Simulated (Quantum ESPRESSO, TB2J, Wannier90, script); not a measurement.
# TlCrS2: a test of exchange couplings that could not be completed, part 2 of 2

Aim: exchange couplings of TlCrS2 from a Wannier model, and a test of them on the energies of other orders.

Quantum ESPRESSO, Wannier90 and TB2J; PBE, plane waves, collinear spins.

So far. Step 2 (Collinear state): The run ends ferromagnetic, in the typed pattern.

## (6) Subspace and localisation, spin down

w_dn.win is the same file as w_up.win; the overlaps are those of the other spin channel.

Started as:

```sh
$ OMP_NUM_THREADS=1 mpirun -n 4 wannier90.x w_dn > wannier90_dn.out
```

Numbers of over 12 decimals in the logs are rounded to 6 here.

What it wrote:

```text
[excerpt: banners, tables of k-points and intermediate centres left out]
                                    SYSTEM
                                    ------
                              Lattice Vectors (Ang)
                    a_1     1.769000   1.021333   7.306667
                    a_2    -1.769000   1.021333   7.306667
                    a_3     0.000000  -2.042665   7.306667
                   Unit Cell Volume:      79.20737  (Ang^3)
                        Reciprocal-Space Vectors (Ang^-1)
                    b_1     1.775914   1.025325   0.286642
[...]
 All done: wannier90 exiting
```

Wannier90's subspace iteration was stopped at its cap, which is common practice; the check of the interpolation is the first test of the model.

This step gave:

* gauge-invariant spread: 22.02 Å²
* diagonal spread: 0.08558 Å²
* off-diagonal spread: 6.077 Å²
* total spread: 28.19 Å²

Interpolated by postw90 (geninterp) along a path through the zone, the model misses the run's bands near the Fermi energy by 46 meV r.m.s. (146 meV at most).

## (7) Couplings by TB2J

Started as:

```sh
$ OMP_NUM_THREADS=1 wann2J.py --posfile POSCAR --efermi 10.1974 --kmesh 7 7 7 --elements Cr --prefix_up w_up --prefix_down w_dn --emin -15.6 --nz 60 --rcut 8 --np 1 --output_path TB2J_results > tb2j.out
```

What it wrote:

```text
TB2J version 0.9.22
Copyright (C) 2018-2026  TB2J group.
This software is distributed with the 2-Clause BSD License, without any warranty. For more details, see the LICENSE file delivered with this software.
Reading atomic structure from file ./POSCAR.
Reading Wannier90 hamiltonian: spin up.
Reading Wannier90 hamiltonian: spin down.
Starting to calculate exchange.
Using CPU for calculation.
starting to prepare eigenvalues and eigenvectors for 343 k-points...
Finished preparing eigenvalues and eigenvectors. Time taken: 0.21 seconds
starting to prepare eigenvalues and eigenvectors for 343 k-points...
Finished preparing eigenvalues and eigenvectors. Time taken: 0.21 seconds
A gap is found at -14.917188, set emin to it.
Green's function Calculation started.
All calculation finished. The results are in TB2J_results directory.
```

Run time: 9.7 s. Hardware: 1 MPI rank.

The first shells as TB2J gives them (meV; mean, least and largest), not tested:

```
 pair  distance (Å)  pairs    mean   least  largest
Cr-Cr         3.538      6   0.621    0.47    0.697
Cr-Cr         6.128      6  0.0709  0.0574   0.0777
Cr-Cr         7.076      6   -1.33   -1.40    -1.29
```

## (8) Order ferro +

File order.in:

```
&control
  calculation = 'scf', prefix = 'w', outdir = './tmp', pseudo_dir = './pseudo'
/
&system
  ibrav = 0, nat = 4, ntyp = 3
  ecutwfc = 85
  occupations = 'smearing', smearing = 'fd', degauss = 0.003675
  nspin = 2
  starting_magnetization(1) = 0.321
/
&electrons
  conv_thr = 1e-07, mixing_beta = 0.25, mixing_mode = 'local-TF', electron_maxstep = 100
/
CELL_PARAMETERS angstrom
 1.76900000 1.02133263 7.30666667
 -1.76900000 1.02133263 7.30666667
 0.00000000 -2.04266525 7.30666667
ATOMIC_SPECIES
 Cr 1.0 Cr.upf
 Tl 1.0 Tl.upf
 S 1.0 S.upf
ATOMIC_POSITIONS crystal
 Cr 0.00000000 0.00000000 0.00000000
 Tl 0.16670000 0.16670000 0.16670000
 S 0.39000000 0.39000000 0.39000000
 S 0.61000000 0.61000000 0.61000000
K_POINTS automatic
 10 10 10 0 0 0
```

Started as:

```sh
$ OMP_NUM_THREADS=1 mpirun -n 4 pw.x -nk 4 -in order.in > order.out
```

What it wrote:

```text
[excerpt: banner, timings and solver notes left out]
[banner, memory and clock lines left out]
     bravais-lattice index     =            0
     lattice parameter (alat)  =      14.3370  a.u.
     unit-cell volume          =     534.5178 (a.u.)^3
     number of atoms/cell      =            4
     number of atomic types    =            3
     number of electrons       =        39.00
[...]
xc contribution           =     -77.69482484 Ry
     ewald contribution        =    -219.58177070 Ry
     total magnetization       =     2.99 Bohr mag/cell
     absolute magnetization    =     3.31 Bohr mag/cell
     convergence has been achieved in  13 iterations
     XML data file, charge density, pseudopotentials, collected wavefunctions
                                        0.00s GPU  (    2655 calls)
                                        0.00s GPU  (    2655 calls)
[key lines of the parts left out:]
!    total energy              =    -343.94437806 Ry
the Fermi energy is    10.1833 ev
```

Elapsed: 15 min, on 4 MPI ranks.

The run ends ferromagnetic, with a largest moment of 2.68 μB and -0.001 eV an atom from the first run.

## (9) Order antiferro q=(0,0,1/2) +−

File order.in:

```
&control
  calculation = 'scf', prefix = 'w', outdir = './tmp', pseudo_dir = './pseudo'
/
&system
  ibrav = 0, nat = 8, ntyp = 4
  ecutwfc = 85
  occupations = 'smearing', smearing = 'fd', degauss = 0.003675
  nspin = 2
  starting_magnetization(1) = 0.321
  starting_magnetization(2) = -0.321
/
&electrons
  conv_thr = 1e-07, mixing_beta = 0.25, mixing_mode = 'local-TF', electron_maxstep = 100
/
CELL_PARAMETERS angstrom
 1.76900000 1.02133263 7.30666667
 -1.76900000 1.02133263 7.30666667
 0.00000000 -4.08533050 14.61333333
ATOMIC_SPECIES
 Cr1 1.0 Cr.upf
 Cr2 1.0 Cr.upf
 Tl 1.0 Tl.upf
 S 1.0 S.upf
ATOMIC_POSITIONS crystal
 Cr1 0.00000000 0.00000000 0.00000000
 Cr2 0.00000000 0.00000000 0.50000000
 Tl 0.16670000 0.16670000 0.08335000
 Tl 0.16670000 0.16670000 0.58335000
 S 0.39000000 0.39000000 0.19500000
 S 0.39000000 0.39000000 0.69500000
 S 0.61000000 0.61000000 0.30500000
 S 0.61000000 0.61000000 0.80500000
K_POINTS automatic
 10 10 5 0 0 0
```

What it wrote:

```text
[excerpt: banner, timings and solver notes left out]
[banner, memory and clock lines left out]
     bravais-lattice index     =            0
     lattice parameter (alat)  =      14.3370  a.u.
     unit-cell volume          =    1069.0356 (a.u.)^3
     number of atoms/cell      =            8
     number of atomic types    =            4
     number of electrons       =        78.00
     number of Kohn-Sham states=           47
     kinetic-energy cutoff     =      85.0000  Ry
[...]
total energy              =    -687.87582304 Ry
     estimated scf accuracy    <       0.13323410 Ry
     total magnetization       =     0.00 Bohr mag/cell
     absolute magnetization    =     6.58 Bohr mag/cell
     iteration #  5     ecut=    85.00 Ry     beta= 0.25
     total energy              =    -687.88038209 Ry
     estimated scf accuracy    <       0.06957945 Ry
     total magnetization       =    -0.00 Bohr mag/cell
     absolute magnetization    =     6.39 Bohr mag/cell
     iteration #  6     ecut=    85.00 Ry     beta= 0.25
     iteration #  6     ecut=    85.00 Ry     beta= 0.25
```

It took 35 min on 4 MPI ranks.

The run was cut off at its time limit.

## (10) Results

* test of the couplings: not completed

**Reading.** Fewer than two orders converged with their typed signs and full moments, so there is no difference of energies to predict.

[Logs and program files are shortened in this print: banners, set-up blocks, solver, clock and traceback lines can be left out without a mark of their own.]

[Logs are printed without paths, hosts, clocks, repeated set-up lines and the standing remarks that a program may print on its own settings, such as how far it seeks lower states.]

[Hosts, paths, dates, database ids (printed as entryN), source tags and the programs' standing remarks are cut or masked in the printed files.]

[Where a cell is said to come from a database of computed structures, the database is the Materials Project.]

[Lattice constants of own cells that a recipe calls measured were typed without a cited source.]

[This study's Quantum ESPRESSO runs used version 7.5.]
